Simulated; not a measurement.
# From PBE to G0W0: HfS2 (layers cut from the bulk crystal)

Wanted: the gap of HfS2 (layers cut from the bulk crystal) with a many-body correction, and the time that it takes.

Program: an electronic-structure code. Level of theory: PBE, then G0W0 on it, plane waves, PAW. Results are calculated unless marked as measured.

## Step 1: Starting point

The cell holds 9 atoms: 6 S and 3 Hf. Cell: a = 3.640 Å, b = 3.640 Å, c = 57.100 Å, α = 90.0°, β = 90.0°, γ = 120.0°. It derives from HfS2. Regions: layer 1, 3 atoms (2 S and 1 Hf); layer 2, 3 atoms (2 S and 1 Hf); layer 3, 3 atoms (2 S and 1 Hf). Vacuum lies along c.

The start is a generated structure, not a measured one. At the settings of the band run the largest force is still 0.09 eV/Å. Spin-orbit coupling is left out unless a step names it. The Coulomb interaction is cut off across the vacuum.

## Step 2: Relaxation

The structure is relaxed first.

This step: DFT, PBE-D3(BJ), plane waves, PAW; PAW set soft_1.

input.yaml

```yaml
crystal:
  lattice:
    - [3.63966418, 0.0, 0.0]
    - [-1.81983209, 3.1520416411, 0.0]
    - [0.0, 0.0, 57.1]
  atoms:
    - { symbol: S, position: [0.33333333, 0.66666666, 0.368914785] }
    - { symbol: Hf, position: [0.0, 0.0, 0.3939481202] }
    - { symbol: S, position: [0.66666667, 0.33333334, 0.4189814475] }
    - { symbol: S, position: [0.33333333, 0.66666666, 0.4749666727] }
    - { symbol: Hf, position: [0.0, 0.0, 0.5] }
    - { symbol: S, position: [0.66666667, 0.33333334, 0.5250333273] }
    - { symbol: S, position: [0.33333333, 0.66666666, 0.5810185525] }
    - { symbol: Hf, position: [0.0, 0.0, 0.6060518798] }
    - { symbol: S, position: [0.66666667, 0.33333334, 0.631085215] }
  periodic: [true, true, false]
kpoints:
  mp_grid: { grid: [6, 6, 1] }
hamiltonian:
  xc: pbe
  dispersion: d3bj
  pseudopotentials: { kind: paw, paw: { folder: soft_1 } }
scf:
  occupations: { method: fermi_dirac, width: 0.02 }
relax:
  f_tol: 0.01
  max_steps: 100
  cell: {}
```

Run with:

```
> dft run input.yaml --threads 4 --pin off --max-ram 17510MiB --backend cpu --events-out ev --progress --plain --runs-dir out
```

Numbers of over 12 decimals in the logs are rounded to 6 here.

The program printed:

```text
Engine: dft, aarch64-unknown-linux-gnu
Pseudopotentials: kind: paw
Pseudopotential: S, paw, valence charge 6, recommended cutoff 420 eV (normal), soft_1/S.paw
Pseudopotential: Hf, paw, valence charge 26, recommended cutoff 420 eV (normal), soft_1/Hf.paw
Functional definition: PBE
  parameter kappa = 0.804
  parameter beta = 0.066725
  exchange = pbe_x(kappa = kappa, mu = beta*pi^2/3)
  correlation = pbe_c(beta = beta)
Crystal: 9 atoms, lattice volume = 655.073 Å³
Basis set: ecut = 420 eV, 12635 PW (Γ), exchange–correlation on 50×50×768 points (8 copies of the dense FFT grid, shifted against one another)
Bands: 69, of which v1, the nominal top of the filled ones, is band 57 counted from 1 (56 counted from 0)
Symmetry: 12 space group operations
Space group: P-3m1 (ITA 164), of the structure as read, at distance tolerance 8.7e-5 Å
k-points: 7 of 36
Non-local potential: S, projectors of the file, l = 0: 2, l = 1: 2, l = 2: 1
Non-local potential: Hf, projectors of the file, l = 0: 3, l = 1: 2, l = 2: 2, l = 3: 3
PAW form: soft (Blöchl's): semilocal exchange-correlation on the pseudo side does not see the compensation charge
PAW one-centre angular grid: S, 110 points (default); XC on 64 Gauss nodes
PAW one-centre angular grid: Hf, 590 points (default); XC on 64 Gauss nodes
Initial density: superposition of atomic densities (neutral atoms: chi_scale 0, normalization atom)
Initial wavefunctions: pseudopotential atomic-orbital guess
Functional: x = pbe(κ = 0.804, μ = 0.219515), c = pbe(β = 0.066725)
SCF iter   1: F=—  HF=-52598.326602 eV  |F-HF|=—  |Δ(HF+E_count)|=         —  Δρ=2.96e-2  dr2=9.20e0  ethr=3.10e-3  ⟨swp⟩=14.4  Hψ=3195  notcnv=0  defer=1
preconditioner: auto → Resta (q_TF=auto, 2.039 Å⁻¹)  ε∞=2.4  [insulator: Δε(μ)=2.227 eV  Ē_g=11.550 eV  σ=0.020 eV  W_gap=1.00  n_scr=78 (ndim 8)  ℏωp=13.8 eV  f_vac=0.677  D(μ)=0.00/eV (n_scr^D=0)  ε∞_Penn≈2.4  vacuum switching on, ρ_ref=9.7e-3 e/Å³]
SCF iter   2: F=—  HF=-52595.786737 eV  |F-HF|=—  |Δ(HF+E_count)|=    2.54e0  Δρ=1.14e-2  dr2=9.25e-1  ethr=3.10e-3  ⟨swp⟩=4.6  Hψ=1256  notcnv=0  defer=24
SCF iter   3: F=—  HF=-52595.632190 eV  |F-HF|=—  |Δ(HF+E_count)|=   1.55e-1  Δρ=5.74e-3  dr2=1.79e-1  ethr=8.11e-4  ⟨swp⟩=3.7  Hψ=1123  notcnv=0  defer=24
SCF iter   4: F=—  HF=-52595.629232 eV  |F-HF|=—  |Δ(HF+E_count)|=   2.96e-3  Δρ=2.36e-3  dr2=2.12e-2  ethr=1.57e-4  ⟨swp⟩=3.9  Hψ=1121  notcnv=0  defer=24
SCF iter   5: F=—  HF=-52595.634354 eV  |F-HF|=—  |Δ(HF+E_count)|=   5.12e-3  Δρ=4.28e-4  dr2=2.23e-3  ethr=1.86e-5  ⟨swp⟩=2.9  Hψ=1073  notcnv=0  defer=24
SCF iter   6: F=—  HF=-52595.634340 eV  |F-HF|=—  |Δ(HF+E_count)|=   1.41e-5  Δρ=2.09e-4  dr2=1.46e-3  ethr=1.96e-6  ⟨swp⟩=3.0  Hψ=1115  notcnv=0  defer=24
SCF iter   7: F=—  HF=-52595.634216 eV  |F-HF|=—  |Δ(HF+E_count)|=   1.24e-4  Δρ=1.08e-4  dr2=7.67e-5  ethr=1.28e-6  ⟨swp⟩=2.9  Hψ=717  notcnv=0  defer=24
SCF iter   8: F=—  HF=-52595.634517 eV  |F-HF|=—  |Δ(HF+E_count)|=   3.00e-4  Δρ=3.50e-5  dr2=6.40e-6  ethr=6.73e-8  ⟨swp⟩=3.0  Hψ=1079  notcnv=0  defer=24
SCF iter   9: F=—  HF=-52595.634522 eV  |F-HF|=—  |Δ(HF+E_count)|=   5.33e-6  Δρ=1.18e-5  dr2=7.47e-7  ethr=5.62e-9  ⟨swp⟩=3.0  Hψ=1044  notcnv=0  defer=24
SCF iter  10: F=—  HF=-52595.634523 eV  |F-HF|=—  |Δ(HF+E_count)|=   1.07e-6  Δρ=3.68e-6  dr2=1.03e-7  ethr=8.77e-11  ⟨swp⟩=8.0  Hψ=2675  notcnv=0
SCF iter  11: F=-52595.634523 eV  HF=-52595.634523 eV  |F-HF|=5.93e-8  |Δ(HF+E_count)|=   6.59e-9  Δρ=1.76e-6  dr2=3.12e-8  ethr=8.77e-11  ⟨swp⟩=6.0  Hψ=2187  notcnv=0
SCF 1 converged in 11 iterations: F = -52595.634523 eV  dr2 = 3.12e-8
  greatest PAW one-centre occupation: 0.999 electrons in one spin orbital (limit 2), on the Hf atom at site 7 (counted from 0), in its partial waves of l = 0
relax step   1: F+E_penalty+E_count = -52595.63452303 eV  Δ(F+E_penalty+E_count) = +0.000e0 eV  max|allowed force component| = 2.326e-1 eV/Å  Δτ_max = 0.0000 Å  P = -0.790 N/m  Ω = 655.073 Å³  fix = [c, alpha, beta]  reactions: c -0.000 N/m  (11 SCF iters, dr2 threshold 1.00e-7 eV, accepted)
[...]
relax step   2: F+E_penalty+E_count = -52595.64004894 eV  Δ(F+E_penalty+E_count) = -5.526e-3 eV  max|allowed force component| = 3.846e-1 eV/Å  Δτ_max = 0.1912 Å  P = -0.363 N/m  Ω = 637.019 Å³  energy of the carried Pulay correction = +1.182e-3 eV  fix = [c, alpha, beta]  reactions: c -0.000 N/m  (8 SCF iters, dr2 threshold 9.00e-7 eV, accepted)
[...]
relax step   3: F+E_penalty+E_count = -52595.68891836 eV  Δ(F+E_penalty+E_count) = -4.887e-2 eV  max|allowed force component| = 4.820e-2 eV/Å  Δτ_max = 0.1773 Å  P = -0.324 N/m  Ω = 646.492 Å³  energy of the carried Pulay correction = +5.577e-4 eV  fix = [c, alpha, beta]  reactions: c -0.000 N/m  (8 SCF iters, dr2 threshold 9.00e-7 eV, accepted)
[...]
relax step   4: F+E_penalty+E_count = -52595.68935592 eV  Δ(F+E_penalty+E_count) = -4.376e-4 eV  max|allowed force component| = 6.769e-3 eV/Å  Δτ_max = 0.0219 Å  P = -0.042 N/m  Ω = 646.114 Å³  energy of the carried Pulay correction = +5.824e-4 eV  fix = [c, alpha, beta]  reactions: c -0.000 N/m  (7 SCF iters, dr2 threshold 1.45e-7 eV, accepted)
[...]
relax step   5: F+E_penalty+E_count = -52595.68882082 eV  Δ(F+E_penalty+E_count) = +5.351e-4 eV  max|allowed force component| = 6.707e-3 eV/Å  Δτ_max = 0.0000 Å  P = -0.047 N/m  Ω = 646.114 Å³  fix = [c, alpha, beta]  reactions: c -0.000 N/m  stress off target by 4.70e-2 N/m on what of the cell is left free  SCF on the basis re-selected at this cell (its energy is not comparable with the rows above)  (8 SCF iters)
basis re-selected at this cell: Δ(F+E_penalty+E_count) = +5.351e-4 eV, ΔP = -0.005 N/m vs the last step (what re-selecting the basis moved, of the pressure what is left beyond the Pulay correction that the steps carried, after the strain that the cell walked since its last selection, with what the two solves' SCF thresholds leave and, on support functions, any second-order correction that the steps lacked; it is no m [...]
SCF converged after 8 iterations
Free energy (F): -52595.688821 eV
Harris-Foulkes:  -52595.688821 eV  (|F-HF|=5.38e-10)
Internal energy: -52595.688821 eV  (E = F + TS)
E sigma→0 (E₀):  -52595.688821 eV
Fermi energy:    -5.764035 eV
--- Per-component energies (eV) ---
  E_band       = -2371.298834
  E_kinetic    = 1849.888955
  E_local      = -935178.837303  (includes V_loc(G=0)·N_el)
  E_nonlocal   = 390.279708
  E_hartree    = 466031.808027
  E_xc         = -1332.263151
  E_vxc        = -1259.446209  (∫ρ·V_xc dr)
  E_paw        = -26744.581888  (= ΣΔE_a)
  E_vpaw       = -236.799141  (= ΣTr[D̂ρ^β])
  E_aug_tail   = 0.000244  (compensation charges beyond the density's cutoff)
  E_ewald      = 442390.718939
  E_disp       = -2.702352  (pairwise vdW)
  E_smearing   = -0.000000  (= −TS)
  E_closure    = -0.000000  (closes the sum)
  Σ components = -52595.688821   (vs F -52595.688821, Δ=0.00e0)
--- Forces (eV/Å), atoms counted from 1 ---
  atom   1  S      0.00000000     0.00000000    -0.00066958
  atom   2  Hf     0.00000000    -0.00000000     0.00361738
  atom   3  S      0.00000000    -0.00000000    -0.00548949
  atom   4  S      0.00000000     0.00000000     0.00670661
  atom   5  Hf     0.00000000     0.00000000     0.00000000
  atom   6  S      0.00000000    -0.00000000    -0.00670661
  atom   7  S      0.00000000     0.00000000     0.00548949
  atom   8  Hf     0.00000000     0.00000000    -0.00361738
  atom   9  S      0.00000000    -0.00000000     0.00066958
  max |Σ_I F_I| component: 5.42e-19 eV/Å
--- 2D stress c σ (N/m, compression-positive) ---
       -0.046993      -0.000000       0.000000
        0.000000      -0.046993      -0.000000
        0.000000      -0.000000      -0.000000
  P = ½ c Tr σ = -0.0470 N/m
--- Relaxed structure (4 steps of the walk, 4 accepted, 1 SCFs on fresh bases) ---
  F+E_penalty+E_count = -52595.68882082 eV   max|allowed force component| = 6.707e-3 eV/Å   (the final SCF, on the basis selected at the relaxed cell)
  cell:  # Å, volume = 646.1141 Å³
    - [3.614692, 0.0, 0]
    - [-1.807346, 3.130415, 0]
    - [0, 0, 57.1]
  atoms:
    - { symbol: S, position: [0.333333, 0.666667, 0.373449] }
    - { symbol: Hf, position: [1.6741708534199805e-18, 3.3483417068399617e-18, 0.398943] }
    - { symbol: S, position: [0.666667, 0.333333, 0.424391] }
    - { symbol: S, position: [0.333333, 0.666667, 0.474564] }
    - { symbol: Hf, position: [0, 0, 0.5] }
    - { symbol: S, position: [0.666667, 0.333333, 0.525436] }
    - { symbol: S, position: [0.333333, 0.666667, 0.575609] }
    - { symbol: Hf, position: [-1.6741708534199807e-18, -3.3483417068399613e-18, 0.601057] }
    - { symbol: S, position: [0.666667, 0.333333, 0.626551] }
```

The job ended after 22 s (4 threads of Arm Neoverse V2, shared host; peak memory 1.3 GiB; 86 s of CPU time).

Relaxation path:

```
step  energy less that of the first step (eV)  largest force component (eV/Å)  volume (Å³)
   1                                   0.0000                          0.2326       655.07
   2                                  -0.0055                          0.3846       637.02
   3                                  -0.0544                          0.0482       646.49
   4                                  -0.0548                          0.0068       646.11
  5*                                  -0.0543                          0.0067       646.11
```

Relaxation steps marked * repeat the geometry before them on a plane-wave basis chosen anew for their cell, so energy and pressure can jump there.

The run keeps the 12 symmetry operations that it works with, so distortions that break them were not tested.

```
cell as run  before  after  change
      a (Å)   3.640  3.615  -0.7 %
      b (Å)   3.640  3.615  -0.7 %
```

The atoms that moved most (Å, along periodic axes as changes of fractional coordinates times the final cell, across vacuum about the mean position):

```
atom     dx     dy      dz  length
  S7  0.000  0.000  -0.309   0.309
  S3  0.000  0.000   0.309   0.309
 Hf2  0.000  0.000   0.285   0.285
 Hf8  0.000  0.000  -0.285   0.285
  S1  0.000  0.000   0.259   0.259
  S9  0.000  0.000  -0.259   0.259
  S4  0.000  0.000  -0.023   0.023
  S6  0.000  0.000   0.023   0.023
```

## Step 3: Bands along the symmetry lines

Levels along a band path and on the mesh show where this functional puts the band edges.

This step: DFT, PBE, plane waves, PAW; PAW set soft_1.

The cell differs from the one that the last finished run ended in (c 57.100 → 52.100 Å).

input.yaml

```yaml
crystal:
  lattice:
    - [3.6146916318, 0.0, 0.0]
    - [-1.8073458159, 3.13041478, 0.0]
    - [0.0, 0.0, 52.1]
  atoms:
    - { symbol: S, position: [0.3333333333, 0.6666666667, 0.3613038786] }
    - { symbol: Hf, position: [0.0, 0.0, 0.3892442734] }
    - { symbol: S, position: [0.6666666667, 0.3333333333, 0.4171351214] }
    - { symbol: S, position: [0.3333333333, 0.6666666667, 0.4721230365] }
    - { symbol: Hf, position: [0.0, 0.0, 0.5] }
    - { symbol: S, position: [0.6666666667, 0.3333333333, 0.5278769635] }
    - { symbol: S, position: [0.3333333333, 0.6666666667, 0.5828648786] }
    - { symbol: Hf, position: [0.0, 0.0, 0.6107557266] }
    - { symbol: S, position: [0.6666666667, 0.3333333333, 0.6386961214] }
  periodic: [true, true, false]
kpoints:
  mp_grid: { grid: [6, 6, 1] }
  band_path:
    path:
      - [0, 0, 0]
      - [0.5, 0, 0]
      - [0.3333333333333, 0.3333333333333, 0]
      - [0, 0, 0]
    npoints: 10
hamiltonian:
  xc: pbe
  pseudopotentials: { kind: paw, paw: { folder: soft_1 } }
scf:
  occupations: { method: fermi_dirac, width: 0.02 }
  n_extra_bands: 7
output:
  eigenvalues: true
  forces: true
  stress: true
  write_density: true
  write_potential: true
  elf: true
  volumetric_format: npy
```

The program printed:

```text
[...]
Crystal: 9 atoms, lattice volume = 589.537 Å³
Basis set: ecut = 420 eV, 11407 PW (Γ), exchange–correlation on 50×50×720 points (8 copies of the dense FFT grid, shifted against one another)
Bands: 64, of which v1, the nominal top of the filled ones, is band 57 counted from 1 (56 counted from 0)
Symmetry: 12 space group operations
[...]
k-points: 7 of 36
[...]
SCF iter   1: F=—  HF=-52595.594136 eV  |F-HF|=—  |Δ(HF+E_count)|=         —  Δρ=3.08e-2  dr2=8.93e0  ethr=3.10e-3  ⟨swp⟩=13.9  Hψ=2912  notcnv=0
[...]
SCF iter  11: F=-52592.986472 eV  HF=-52592.986472 eV  |F-HF|=3.49e-10  |Δ(HF+E_count)|=   6.57e-9  Δρ=2.00e-6  dr2=3.31e-8  ethr=8.77e-11  ⟨swp⟩=29.1  Hψ=5949  notcnv=0
SCF 1 converged in 11 iterations: F = -52592.986472 eV  dr2 = 3.31e-8
  Residual-converged pass: ⟨swp⟩=1.0  Hψ=476  notcnv=0  max |occ|·‖R‖ = 7.0e-9 eV (tolerance 1.0e-8 eV)  dr2=3.31e-8  dr2_onsite=1.90e-8  max |Δocc| = 8.1e-22
[...]
NSCF: frozen V_eff on 31 k-points
SCF converged after 11 iterations
Free energy (F): -52592.986472 eV
[...]
Internal energy: -52592.986472 eV  (E = F + TS)
E sigma→0 (E₀):  -52592.986472 eV
Fermi energy:    -5.764107 eV
[...]
--- Forces (eV/Å), atoms counted from 1 ---
  atom   1  S     -0.00000000     0.00000000    -0.08819859
  atom   2  Hf     0.00000000    -0.00000000    -0.07510340
  atom   3  S      0.00000000    -0.00000000    -0.03573045
  atom   4  S      0.00000000     0.00000000     0.02064345
  atom   5  Hf     0.00000000     0.00000000     0.00000000
  atom   6  S     -0.00000000    -0.00000000    -0.02064345
  atom   7  S     -0.00000000     0.00000000     0.03573045
  atom   8  Hf     0.00000000     0.00000000     0.07510340
  atom   9  S      0.00000000    -0.00000000     0.08819859
  max |Σ_I F_I| component: 1.39e-17 eV/Å
--- 2D stress c σ (N/m, compression-positive) ---
        4.064345       0.000000       0.000000
        0.000000       4.064345       0.000000
        0.000000       0.000000       0.000000
  P = ½ c Tr σ = 4.0643 N/m
--- Band table (eV; the first three rows and the last of 7) ---
  k-point 0: bands = [... 53 lower, -6.3602, -6.3602, -6.3122, -6.3122, -4.3223, -4.3223, -4.2940, -4.2940, ... 3 higher]
  k-point 1: bands = [... 53 lower, -6.9481, -6.8783, -6.8000, -6.4286, -4.4611, -4.4343, -4.4246, -3.5346, ... 3 higher]
  k-point 2: bands = [... 53 lower, -7.4012, -7.3172, -7.2807, -6.9501, -5.0065, -4.9528, -4.9114, -2.6390, ... 3 higher]
  k-point 6: bands = [... 53 lower, -8.1801, -8.1167, -8.1167, -7.9646, -3.6193, -3.5291, -3.4625, -2.9006, ... 3 higher]
```

Elapsed: 13 s, on 4 threads; peak memory 1.4 GiB.

Reading the cycles: dr2 is the Hartree energy of the density residual (eV), the measure of convergence; HF is the Harris–Foulkes estimate of the energy, which meets the free energy F at convergence.

Numbers from this step:

```
filled bands                    : 57
gap                             : 1.103 eV
valence top at                  : Γ
conduction bottom at            : M
least direct gap                : 1.913 eV
cell height                     : 52.10 Å
thickness between outer atoms   : 14.45 Å
ionisation potential (top face) : 6.312 eV
electron affinity (top face)    : 5.209 eV
```

Over mesh and path the gap is 1.103 eV, from k = Γ to k = (0.500, 0.000, 0.000). The least direct gap found is 1.913 eV, at k = (0.300, 0.000, 0.000).

The electronic bands at the labelled points (eV, zero at the top of the highest nominally filled band):

```
  point  band 54  band 55  band 56  band 57  band 58  band 59  band 60  band 61
      Γ    -0.05    -0.05     0.00     0.00     1.99     1.99     2.02     2.02
halfway    -0.87    -0.85    -0.61    -0.34     1.57     1.59     1.62     3.27
      M    -1.23    -1.10    -1.00    -0.93     1.10     1.17     1.21     4.12
halfway    -1.82    -1.60    -1.42    -1.22     1.91     2.03     2.12     3.85
      K    -1.87    -1.80    -1.80    -1.65     2.69     2.78     2.85     3.41
halfway    -1.62    -0.75    -0.64    -0.57     2.24     2.33     2.41     2.51
      Γ    -0.05    -0.05     0.00     0.00     1.99     1.99     2.02     2.02
```

Valence density in the ca plane at fractional y = 0.000, with atoms of Hf within 0.2 Å of it. It is the smooth field of the valence electrons, not physical close to the nuclei.

Ten steps, logarithmic in the rise over the least value, from '0' (0 e/Å³) to '9' (48 e/Å³), each cell a mean:
```
00000000000000000000013797310000000001488620
00000000000000000000001343100000000001244310
00000000000000000000001111100000000001111110
00000000000000000001110000011000000111000011
00000000000000000001111000111100000111000011
00000000000000000000110000011000000011000011
00000000000000000000001121100000000000122110
00000000000000000000002575200000000001366410
00000000000000000000014898410000000001599730
```
Columns run along c (16.0 Å, from fractional 0.22 to 0.53 of the cell), rows up along a (3.6 Å). Atoms in or near the plane, at fractional coordinates: Hf at (0.39, 0.00), Hf at (0.50, 0.00).

Electrostatic potential energy in the ca plane at fractional y = 0.000, with atoms of Hf within 0.2 Å of it. With pseudopotentials it is smooth inside the atoms' cores, unlike the true potential.

Ten even steps from '0' (-39 eV) to '9' (0 eV), each cell a mean:
```
99999999999999999999861010168999999974001027
99999999999999999999874101478999999986310257
99999999999999999999887656788999999988765678
99999999999999999998888888888899999888888888
99999999999999999998888888888899999888888888
99999999999999999998888777888899999888877788
99999999999999999999886434688999999987533478
99999999999999999999862000368999999985100047
99999999999999999999850130058999999974023026
```
Columns run along c (16.0 Å, from fractional 0.22 to 0.53 of the cell; values clipped at the 3rd and 97th percentile), rows up along a (3.6 Å). Atoms in or near the plane, at fractional coordinates: Hf at (0.39, 0.00), Hf at (0.50, 0.00).

(Continued in part 2 of 2.)

[Paths, hosts, dates, memory and timing lines, banners, echoed tables and standing remarks are left out of the program output.]

[Logs are printed without paths, hosts, clocks, repeated set-up lines and the standing remarks that a program may print on its own settings, such as how far it seeks lower states.]

[Runs of the session that timed out or met a known fault of the program may be left out.]

[Cells called generated may have been cut or substituted from an entry of the Crystallography Open Database or the Materials Project.]

[Hosts, paths, dates, database ids (printed as entryN), source tags and the programs' standing remarks are cut or masked in the printed files.]
